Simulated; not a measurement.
# C (Fd-3m): Cr_C, q = −1

Wanted: the geometry of Cr_C at charge −1 in C (Fd-3m), and the states that it brings. We take a cell of 128 host atoms with 1 C taken out and 1 Cr put in.

Program: an electronic-structure code. Level of theory: plane-wave PAW DFT, PBEsol; relaxation and single points of a defect supercell at fixed charge in a uniform background. Results are calculated unless marked as measured.

### 1. Set-up

The cell holds 128 atoms: 127 C and 1 Cr. Its edges and angles: a = 10.052 Å, b = 10.052 Å, c = 10.052 Å, α = 60.0°, β = 60.0°, γ = 60.0°. It derives from C (space group Fd-3m). Nearest the centre at fractional (0.500, 0.500, 0.500): Cr85 at 0.00 Å, C86 at 1.54 Å, C54 at 1.54 Å, C78 at 1.54 Å, C84 at 1.54 Å, C53 at 2.51 Å, C55 at 2.51 Å, C83 at 2.51 Å. The cell carries charge −1.

Known beforehand: the electronic dielectric constant, 5.87, and the static one, 5.87, from a response run on this crystal (DFPT, PBEsol) at that run's own cell.

The cell's shortest repeat is 10.1 Å.

The run is spin-polarised, with the moment locked to 1 μB.

### 2. Geometry, PBEsol

Each atom starts 0.05 Å or so off its site in a random direction: a symmetric start keeps its symmetry, and would miss off-centre moves and Jahn–Teller distortions. Forces are taken at one point at (¼, ¼, ¼). The cell holds 1 electron more than the neutral one, with a uniform background that keeps it neutral on the whole. The electron count is odd, so at least one spin is unpaired; this run locks the moment at 1 μB.

qm1_M1.relax/input.yaml

```yaml
crystal:
  lattice:
    - [0.0, 1.77688093, 1.77688093]
    - [1.77688093, 0.0, 1.77688093]
    - [1.77688093, 1.77688093, 0.0]
  atoms:
    - { symbol: C, position: [0.0, 0.0, 0.0] }
    - { symbol: C, position: [0.25, 0.25, 0.25] }
  supercell: [4, 4, 4]
  defects: [{ substitution: { at: 84, symbol: Cr } }]
total_charge: -1
basis:
  ecutwfc: 420
  xc_grid: 2
hamiltonian:
  xc: pbesol
  pseudopotentials: { kind: paw, paw: { folder: soft_1 }, xc_functional: pbe }
kpoints:
  mp_grid: { grid: [1, 1, 1], shift: [0.25, 0.25, 0.25] }
magnetization:
  spin_polarized: true
  initial_magnetization: 1
  spin_locking: { lock_magnetization: hard }
scf:
  occupations: { method: fixed }
  max_iter: 80
output:
  forces: true
  charged_corrections: { epsilon: 5.87, static_epsilon: 5.87 }
relax:
  f_tol: 0.02
  max_steps: 80
  random_displacement: { amplitude: 0.05, seed: 3786 }
checkpoint:
  write: "../qm1_M1.relax.run"
  compress: false
  write_wavefunctions: true
  write_every: 100000
```

Started as:

```
dft run input.yaml --threads 4 --pin off --max-ram 7536MiB --backend cpu --events-out ev --progress --plain --runs-dir out
```

Numbers of over 12 decimals in the logs are rounded to 6 here.

The log of the run:

```text
[... repeated set-up lines and file paths are left out, and long positions are rounded to six places ...]
Engine: dft, aarch64-unknown-linux-gnu
Pseudopotentials: kind: paw
Pseudopotential: C, paw, valence charge 4, recommended cutoff 420 eV (normal), soft_1/C.paw
Pseudopotential: Cr, paw, valence charge 14, recommended cutoff 420 eV (normal), soft_1/Cr.paw
Functional definition: PBEsol
  exchange = pbesol_x
  correlation = pbesol_c
Crystal: 128 atoms, lattice volume = 718.100 Å³
Basis set: ecut = 420 eV, 14163 PW (Γ), exchange–correlation on 144×144×144 points (8 copies of the dense FFT grid, shifted against one another)
Bands: 390, of which v1, the nominal top of the filled ones, is band 262 counted from 1 (261 counted from 0)
Symmetry: 1 space group operations
k-points: 1
Non-local potential: C, projectors of the file, l = 0: 2, l = 1: 2, l = 2: 1
Non-local potential: Cr, projectors of the file, l = 0: 3, l = 1: 2, l = 2: 3, l = 3: 1
PAW form: soft (Blöchl's): semilocal exchange-correlation on the pseudo side does not see the compensation charge
PAW frozen core: C, regenerated for the run's functional, and the local potential with it (the file was generated under x = pbe(κ = 0.804, μ = 0.219515), c = pbe(β = 0.066725))
PAW frozen core: Cr, regenerated for the run's functional, and the local potential with it (the file was generated under x = pbe(κ = 0.804, μ = 0.219515), c = pbe(β = 0.066725))
PAW one-centre angular grid: C, 110 points (default); XC on 64 Gauss nodes
PAW one-centre angular grid: Cr, 590 points (default); XC on 64 Gauss nodes
Initial density: superposition of atomic densities (chi_scale 0.1, normalization cell, long waves kept (reshape's long-wave potential 0.37 eV rms))
Starting moments: Σ|m| = 1 μB on 128 of 128 sites
Initial wavefunctions: pseudopotential atomic-orbital guess
Functional: x = pbesol(κ = 0.804, μ = 0.123457), c = pbesol(β = 0.046)
SCF iter   1: F=—  HF=-34687.470554 eV  |F-HF|=—  |Δ(HF+E_count)|=         —  Δρ=7.86e-2 (↑7.86e-2 ↓7.81e-2)  dr2=2.05e2  dr2_m=9.36e-3  M=1.000 μB ∫|m|=1.001 μB  β_m=0.30  ethr=3.10e-3  ⟨swp⟩=4.0  Hψ=2606  notcnv=0  defer=250
preconditioner: auto → Resta (q_TF=auto, 2.588 Å⁻¹)  ε∞=4.4  [insulator: Δε(μ)=0.155 eV  Ē_g=17.028 eV  n_scr=180 (ndim 8)  ℏωp=31.4 eV  f_vac=0.000  ε∞_Penn≈4.4]
spin=Collinear: Resta preconditioning applied to the charge; magnetization (m = ρ↑ − ρ↓) channel mixes plain (no charge-response kernel on spin).
SCF iter   2: F=—  HF=-34656.836158 eV  |F-HF|=—  |Δ(HF+E_count)|=    3.06e1  Δρ=5.57e-2 (↑5.30e-2 ↓5.57e-2)  dr2=6.27e1  dr2_m=3.32e-1  M=1.000 μB ∫|m|=1.025 μB  β_m=0.42  ethr=3.10e-3  ⟨swp⟩=4.0  Hψ=1352  notcnv=0  defer=248
SCF iter   3: F=—  HF=-34641.123174 eV  |F-HF|=—  |Δ(HF+E_count)|=    1.57e1  Δρ=3.29e-2 (↑3.29e-2 ↓3.12e-2)  dr2=2.60e1  dr2_m=2.72e-1  M=1.000 μB ∫|m|=1.041 μB  β_m=0.50  ethr=3.10e-3  ⟨swp⟩=3.0  Hψ=1341  notcnv=0  defer=242
SCF iter   4: F=—  HF=-34633.638536 eV  |F-HF|=—  |Δ(HF+E_count)|=    7.48e0  Δρ=1.01e-2 (↑5.50e-3 ↓1.01e-2)  dr2=8.19e-1  dr2_m=1.08e-1  M=1.000 μB ∫|m|=1.141 μB  β_m=0.50  ethr=3.10e-3  ⟨swp⟩=3.5  Hψ=1336  notcnv=0  defer=247
SCF iter   5: F=—  HF=-34633.567973 eV  |F-HF|=—  |Δ(HF+E_count)|=   7.06e-2  Δρ=5.31e-3 (↑2.95e-3 ↓5.31e-3)  dr2=1.86e-1  dr2_m=3.79e-2  M=1.000 μB ∫|m|=1.161 μB  β_m=0.73  ethr=1.57e-4  ⟨swp⟩=2.0  Hψ=1063  notcnv=0  defer=253
SCF iter   6: F=—  HF=-34633.635395 eV  |F-HF|=—  |Δ(HF+E_count)|=   6.74e-2  Δρ=1.47e-3 (↑5.89e-4 ↓1.47e-3)  dr2=8.99e-3  dr2_m=3.67e-3  M=1.000 μB ∫|m|=1.142 μB  β_m=0.80  ethr=3.56e-5  ⟨swp⟩=3.0  Hψ=1069  notcnv=0  defer=253
SCF iter   7: F=—  HF=-34633.640098 eV  |F-HF|=—  |Δ(HF+E_count)|=   4.70e-3  Δρ=3.40e-4 (↑1.28e-4 ↓3.40e-4)  dr2=5.35e-4  dr2_m=2.45e-4  M=1.000 μB ∫|m|=1.140 μB  β_m=0.90  ethr=1.72e-6  ⟨swp⟩=2.5  Hψ=1194  notcnv=0  defer=253
SCF iter   8: F=—  HF=-34633.640305 eV  |F-HF|=—  |Δ(HF+E_count)|=   2.08e-4  Δρ=1.61e-4 (↑4.84e-5 ↓1.61e-4)  dr2=1.38e-4  dr2_m=4.90e-5  M=1.000 μB ∫|m|=1.139 μB  β_m=0.95  ethr=1.02e-7  ⟨swp⟩=2.5  Hψ=1187  notcnv=0  defer=253
SCF iter   9: F=—  HF=-34633.640314 eV  |F-HF|=—  |Δ(HF+E_count)|=   8.48e-6  Δρ=2.94e-5 (↑2.94e-5 ↓2.80e-5)  dr2=1.37e-5  dr2_m=1.63e-6  M=1.000 μB ∫|m|=1.139 μB  β_m=0.97  ethr=2.64e-8  ⟨swp⟩=2.5  Hψ=1080  notcnv=0  defer=253
SCF iter  10: F=—  HF=-34633.640316 eV  |F-HF|=—  |Δ(HF+E_count)|=   2.16e-6  Δρ=7.87e-5 (↑8.25e-6 ↓7.87e-5)  dr2=2.21e-5  dr2_m=1.02e-5  M=1.000 μB ∫|m|=1.138 μB  β_m=0.97  ethr=1.91e-9  ⟨swp⟩=4.0  Hψ=1836  notcnv=0
SCF iter  11: F=—  HF=-34633.640315 eV  |F-HF|=—  |Δ(HF+E_count)|=   7.23e-7  Δρ=1.99e-5 (↑6.74e-6 ↓1.99e-5)  dr2=2.35e-6  dr2_m=5.47e-7  M=1.000 μB ∫|m|=1.138 μB  β_m=0.83  ethr=1.91e-9  ⟨swp⟩=2.0  Hψ=2147  notcnv=0
SCF iter  12: F=—  HF=-34633.640315 eV  |F-HF|=—  |Δ(HF+E_count)|=   3.82e-7  Δρ=1.21e-5 (↑1.25e-6 ↓1.21e-5)  dr2=4.94e-7  dr2_m=2.50e-7  M=1.000 μB ∫|m|=1.138 μB  β_m=0.85  ethr=4.49e-10  ⟨swp⟩=3.5  Hψ=1620  notcnv=0
SCF iter  13: F=-34633.640315 eV  HF=-34633.640315 eV  |F-HF|=9.38e-8  |Δ(HF+E_count)|=   5.86e-9  Δρ=7.55e-6 (↑8.34e-7 ↓7.55e-6)  dr2=2.07e-7  dr2_m=9.18e-8  M=1.000 μB ∫|m|=1.138 μB  ethr=9.44e-11  ⟨swp⟩=2.5  Hψ=1313  notcnv=0
SCF 1 converged in 13 iterations: F = -34633.640315 eV  dr2 = 2.07e-7
  greatest PAW one-centre occupation: 1.001 electrons in one spin orbital (limit 2), on the Cr atom at site 84 (counted from 0), in its partial waves of l = 1
relax step   1: F+E_penalty+E_count = -34633.64031476 eV  Δ(F+E_penalty+E_count) = +0.000e0 eV  max|allowed force component| = 1.272e1 eV/Å  Δτ_max = 0.0000 Å  (13 SCF iters, dr2 threshold 1.00e-5 eV, accepted)
[... the SCF cycles and remarks between the steps are left out from here to the last step ...]
relax step   2: F+E_penalty+E_count = -34644.41395392 eV  Δ(F+E_penalty+E_count) = -1.077e1 eV  max|allowed force component| = 6.219e0 eV/Å  Δτ_max = 0.1263 Å  (10 SCF iters, dr2 threshold 1.00e-4 eV, accepted)
relax step   3: F+E_penalty+E_count = -34647.89157940 eV  Δ(F+E_penalty+E_count) = -3.478e0 eV  max|allowed force component| = 3.815e-1 eV/Å  Δτ_max = 0.1559 Å  (8 SCF iters, dr2 threshold 1.00e-4 eV, accepted)
relax step   4: F+E_penalty+E_count = -34647.89839747 eV  Δ(F+E_penalty+E_count) = -6.818e-3 eV  max|allowed force component| = 3.698e-1 eV/Å  Δτ_max = 0.0223 Å  (9 SCF iters, dr2 threshold 9.09e-6 eV, accepted)
relax step   5: F+E_penalty+E_count = -34647.90822753 eV  Δ(F+E_penalty+E_count) = -9.830e-3 eV  max|allowed force component| = 8.285e-2 eV/Å  Δτ_max = 0.0175 Å  (9 SCF iters, dr2 threshold 8.55e-6 eV, accepted)
relax step   6: F+E_penalty+E_count = -34647.90746878 eV  Δ(F+E_penalty+E_count) = +7.587e-4 eV  max|allowed force component| = 1.253e-1 eV/Å  Δτ_max = 0.0090 Å  (9 SCF iters, dr2 threshold 4.29e-7 eV, rejected (line search))
SCF iter   1: F=—  HF=-34647.911478 eV  |F-HF|=—  |Δ(HF+E_count)|=         —  Δρ=2.59e-4 (↑2.59e-4 ↓2.56e-4)  dr2=1.02e-3  dr2_m=4.33e-5  M=1.000 μB ∫|m|=1.228 μB  β_m=0.30  ethr=1.92e-6  ⟨swp⟩=5.0  Hψ=1471  notcnv=0  defer=253
SCF iter   2: F=—  HF=-34647.911308 eV  |F-HF|=—  |Δ(HF+E_count)|=   1.71e-4  Δρ=1.79e-4 (↑1.79e-4 ↓1.77e-4)  dr2=4.39e-4  dr2_m=2.19e-5  M=1.000 μB ∫|m|=1.228 μB  β_m=0.60  ethr=1.96e-7  ⟨swp⟩=2.0  Hψ=802  notcnv=0  defer=251
SCF iter   3: F=—  HF=-34647.911179 eV  |F-HF|=—  |Δ(HF+E_count)|=   1.29e-4  Δρ=4.23e-5 (↑4.19e-5 ↓4.23e-5)  dr2=4.50e-5  dr2_m=1.14e-6  M=1.000 μB ∫|m|=1.228 μB  β_m=0.57  ethr=8.39e-8  ⟨swp⟩=2.0  Hψ=1060  notcnv=0  defer=244
SCF iter   4: F=—  HF=-34647.910512 eV  |F-HF|=—  |Δ(HF+E_count)|=   6.67e-4  Δρ=3.32e-5 (↑3.32e-5 ↓3.06e-5)  dr2=3.31e-5  dr2_m=2.24e-7  M=1.000 μB ∫|m|=1.228 μB  β_m=0.46  ethr=8.61e-9  ⟨swp⟩=3.0  Hψ=1069  notcnv=0  defer=244
SCF iter   5: F=—  HF=-34647.910509 eV  |F-HF|=—  |Δ(HF+E_count)|=   3.23e-6  Δρ=1.22e-5 (↑1.22e-5 ↓1.14e-5)  dr2=4.26e-6  dr2_m=3.60e-8  M=1.000 μB ∫|m|=1.228 μB  β_m=0.58  ethr=6.32e-9  ⟨swp⟩=2.0  Hψ=1057  notcnv=0  defer=244
SCF iter   6: F=—  HF=-34647.910508 eV  |F-HF|=—  |Δ(HF+E_count)|=   3.84e-7  Δρ=7.13e-6 (↑3.40e-6 ↓7.13e-6)  dr2=4.51e-7  dr2_m=7.56e-8  M=1.000 μB ∫|m|=1.228 μB  β_m=0.55  ethr=8.15e-10  ⟨swp⟩=3.0  Hψ=1066  notcnv=0  defer=244
iter 7 did not close the SCF: its close was put off for a magnetic moment that had not settled (scf_convergence_deferred on its scf_iter line)
SCF iter   7: F=-34647.910508 eV  HF=-34647.910508 eV  |F-HF|=5.62e-9  |Δ(HF+E_count)|=   1.90e-8  Δρ=3.19e-6 (↑7.71e-7 ↓3.19e-6)  dr2=3.69e-8  dr2_m=1.92e-8  M=1.000 μB ∫|m|=1.228 μB  β_m=0.77  ethr=1.91e-11  ⟨swp⟩=4.0  Hψ=1847  notcnv=0
iter 8 did not close the SCF: its close was put off for a magnetic moment that had not settled (scf_convergence_deferred on its scf_iter line)
SCF iter   8: F=-34647.910508 eV  HF=-34647.910508 eV  |F-HF|=5.49e-9  |Δ(HF+E_count)|=   7.82e-9  Δρ=2.62e-6 (↑1.43e-7 ↓2.62e-6)  dr2=1.99e-8  dr2_m=1.18e-8  M=1.000 μB ∫|m|=1.228 μB  β_m=0.89  ethr=7.05e-12  ⟨swp⟩=2.0  Hψ=1852  notcnv=0
SCF iter   9: F=-34647.910508 eV  HF=-34647.910508 eV  |F-HF|=1.10e-9  |Δ(HF+E_count)|=  8.95e-10  Δρ=1.02e-6 (↑7.71e-8 ↓1.02e-6)  dr2=3.17e-9  dr2_m=1.73e-9  M=1.000 μB ∫|m|=1.228 μB  ethr=3.80e-12  ⟨swp⟩=1.0  Hψ=1849  notcnv=0
SCF 7 converged in 9 iterations: F = -34647.910508 eV  dr2 = 3.17e-9
relax step   7: F+E_penalty+E_count = -34647.91050845 eV  Δ(F+E_penalty+E_count) = -2.281e-3 eV  max|allowed force component| = 7.634e-3 eV/Å  Δτ_max = 0.0044 Å  (9 SCF iters, accepted)
NSCF: frozen V_eff on 1 k-points
the band table was solved once a step of the walk had ended and its energy, with any forces and stress, was formed, with the checks that follow a solve (3662 applications of the Hamiltonian). They found nothing against the state; [...]
SCF converged after 9 iterations
Stability checked in part: among states of this total moment the steps that led to this state did not find it unstable. No probe was made; neither looks for a lower state of another moment (fixed_total_moment; see scf.lower_state_search)
Magnetization: 1.0000 μB (262.0000 up, 261.0000 down)
Absolute magnetization: 1.2288 μB (∫|ρ↑−ρ↓|, with the PAW one-centre terms)
Spin contamination: 0.0094 ħ² per cell (⟨S²⟩ above its minimum at these occupations)
Per-site moments (μB) at R_I (Å): [(6.044208837950556e-6, 0.634548), (-5.04349231998185e-5, 0.634191), (2.460862447244409e-5, 0.634191), [... 125 left out ...]
Free energy (F): -34647.910508 eV
Harris-Foulkes:  -34647.910508 eV  (|F-HF|=1.10e-9)
Internal energy: -34647.910508 eV  (E = F + TS)
E sigma→0 (E₀):  -34647.910508 eV
Fermi energy:    16.880472 (↑ 16.462441, ↓ 16.880472) eV
--- Per-component energies (eV) ---
  E_band       = 2194.326268
  E_kinetic    = 11822.956915
  E_local      = -8756.343742  (includes V_loc(G=0)·N_el)
  E_nonlocal   = 2977.052301
  E_hartree    = 2538.986177
  E_xc         = -6167.183774
  E_vxc        = -7646.737210  (∫ρ·V_xc dr)
  E_paw        = -13406.223501  (= ΣΔE_a)
  E_vpaw       = -1280.577648  (= ΣTr[D̂ρ^β])
  E_aug_tail   = 0.003345  (compensation charges beyond the density's cutoff)
  E_ewald      = -23659.997991
  E_core_change = 2.839762  (= ΣΔE_core)
  E_smearing   = -0.000000  (= −TS)
  E_closure    = -0.000000  (closes the sum)
  E_deformation_potential = -22.095358  (in the stress; not in F)
  Σ components = -34647.910508   (vs F -34647.910508, Δ=0.00e0)
--- Forces (eV/Å), atoms counted from 1 ---
  atom   1  C     -0.00052444     0.00067746     0.00008574
  atom   2  C      0.00011748    -0.00140739     0.00115023
  [... 50 atoms left out ...]
  atom  53  C      0.00494956     0.00127967    -0.00288596
  atom  54  C     -0.00763389    -0.00096163    -0.00088642
  atom  55  C      0.00199006     0.00284823    -0.00125219
  [... 5 atoms left out ...]
  atom  61  C      0.00408767     0.00191952    -0.00159399
  [... 16 atoms left out ...]
  atom  78  C     -0.00133525    -0.00532747    -0.00125686
  atom  79  C      0.00314053     0.00271035    -0.00200505
  [... 4 atoms left out ...]
  atom  84  C     -0.00313989    -0.00008610     0.00028711
  atom  85  Cr    -0.00222701     0.00144546    -0.00535486
  atom  86  C     -0.00160582    -0.00073134     0.00258865
  atom  87  C      0.00266016     0.00271209    -0.00114391
  [... 41 atoms left out ...]
  max |Σ_I F_I| component: 6.99e-6 eV/Å
--- Charged-cell corrections in eV (Makov–Payne, q = -1.000 e, ε = 5.870) ---
  F (periodic)     = -34647.910508  (uncorrected; the corrections below are reported, never added to it)
  E_corr1          = +0.395605  (monopole, q²α_M/2εL)
  F Makov-Payne    = -34647.514904  (F + E_corr1; no measured alignment; for a localised charge, not one spread in a band: unchecked)
  no potential alignment in this run, which stands beside a crystal: run the host's input off dft write-host-input, and read the two finished runs by dft place-levels (neither reads a slab, a wire or a sheet, whose cell leaves a vacuum)
--- Band table (eV) ---
  k-point 0 ↑: bands = ["-54.3630", "-26.7370", "-25.8123", "-25.7809", [... 382 left out ...] "24.4968", "24.5851", "24.6590", "24.6623"]
  k-point 0 ↓: bands = ["-53.4756", "-25.4134", "-25.1711", "-25.1609", [... 382 left out ...] "24.5017", "24.5941", "24.6623", "24.6633"]
--- Relaxed structure (7 steps of the walk, 6 accepted, 0 SCFs on fresh bases) ---
  F+E_penalty+E_count = -34647.91050845 eV   max|allowed force component| = 7.634e-3 eV/Å
  atoms:
    - { symbol: C, position: [-0.000609, 0.000349, 0.000293] }
    - { symbol: C, position: [0.061905, 0.062858, 0.062967] }
    [... 50 atoms left out ...]
    - { symbol: C, position: [0.243822, 0.500978, 0.501745] }
    - { symbol: C, position: [0.283800, 0.572038, 0.572110] }
    - { symbol: C, position: [0.244391, 0.500803, 0.753477] }
    [... 5 atoms left out ...]
    - { symbol: C, position: [0.246039, 0.752435, 0.500814] }
    [... 16 atoms left out ...]
    - { symbol: C, position: [0.571070, 0.284798, 0.572087] }
    - { symbol: C, position: [0.499849, 0.245362, 0.753463] }
    [... 4 atoms left out ...]
    - { symbol: C, position: [0.571334, 0.572300, 0.285833] }
    - { symbol: Cr, position: [0.498676, 0.499691, 0.501257] }
    - { symbol: C, position: [0.571403, 0.572358, 0.571586] }
    - { symbol: C, position: [0.500391, 0.501344, 0.752237] }
    [... 41 atoms left out ...]
```

Run time: 5.5 min. Hardware: 4 threads of Arm Neoverse V1, shared host; peak memory 3.4 GiB.

Step by step:

```csv
step,energy less that of the first step (eV),largest force component (eV/Å)
1,0.0000,12.7168
2,-10.7736,6.2192
3,-14.2513,0.3815
4,-14.2581,0.3698
5,-14.2679,0.0828
6,-14.2672,0.1253
7,-14.2702,0.0076
```

Relaxation step 6 was tried and not accepted.

The atoms that moved most (Å, from the sites as typed, ahead of the random displacement, the mean shift of all atoms taken out):

```csv
atom,dx,dy,dz,length
C54,0.131,-0.134,-0.135,0.231
C78,-0.134,0.131,-0.135,0.230
C86,0.130,0.130,0.135,0.227
C84,-0.125,-0.125,0.134,0.222
C77,-0.030,0.014,-0.035,0.049
C53,0.014,-0.030,-0.035,0.048
C93,0.026,0.016,0.034,0.045
C117,0.016,0.026,0.034,0.045
```

The largest force component ends at 0.0076 eV/Å, within the tolerance of 0.02 eV/Å. The energy fell by 14.27 eV, counted from the randomly displaced start.

Neighbours of Cr85 at the end:

```csv
atom,distance (Å)
C54,1.764
C78,1.764
C84,1.768
C86,1.770
C87,2.540
C61,2.540
C109,2.541
C83,2.543
C55,2.546
C79,2.546
C53,2.553
C77,2.553
C93,2.561
C117,2.562
C91,2.562
C115,2.562
```

(Part 1 of 2 ends here.)

[Logs are printed without paths, hosts, clocks, repeated set-up lines and the standing remarks that a program may print on its own settings, such as how far it seeks lower states.]

[Hosts, paths, dates, database ids (printed as entryN), source tags and the programs' standing remarks are cut or masked in the printed files.]

[A defect's name tells the site on which it was built; relaxed atoms can leave that site.]

[For some hosts the program warned that the k-mesh of the response run may be too coarse for force constants and the static dielectric constant; such warnings are not shown here.]
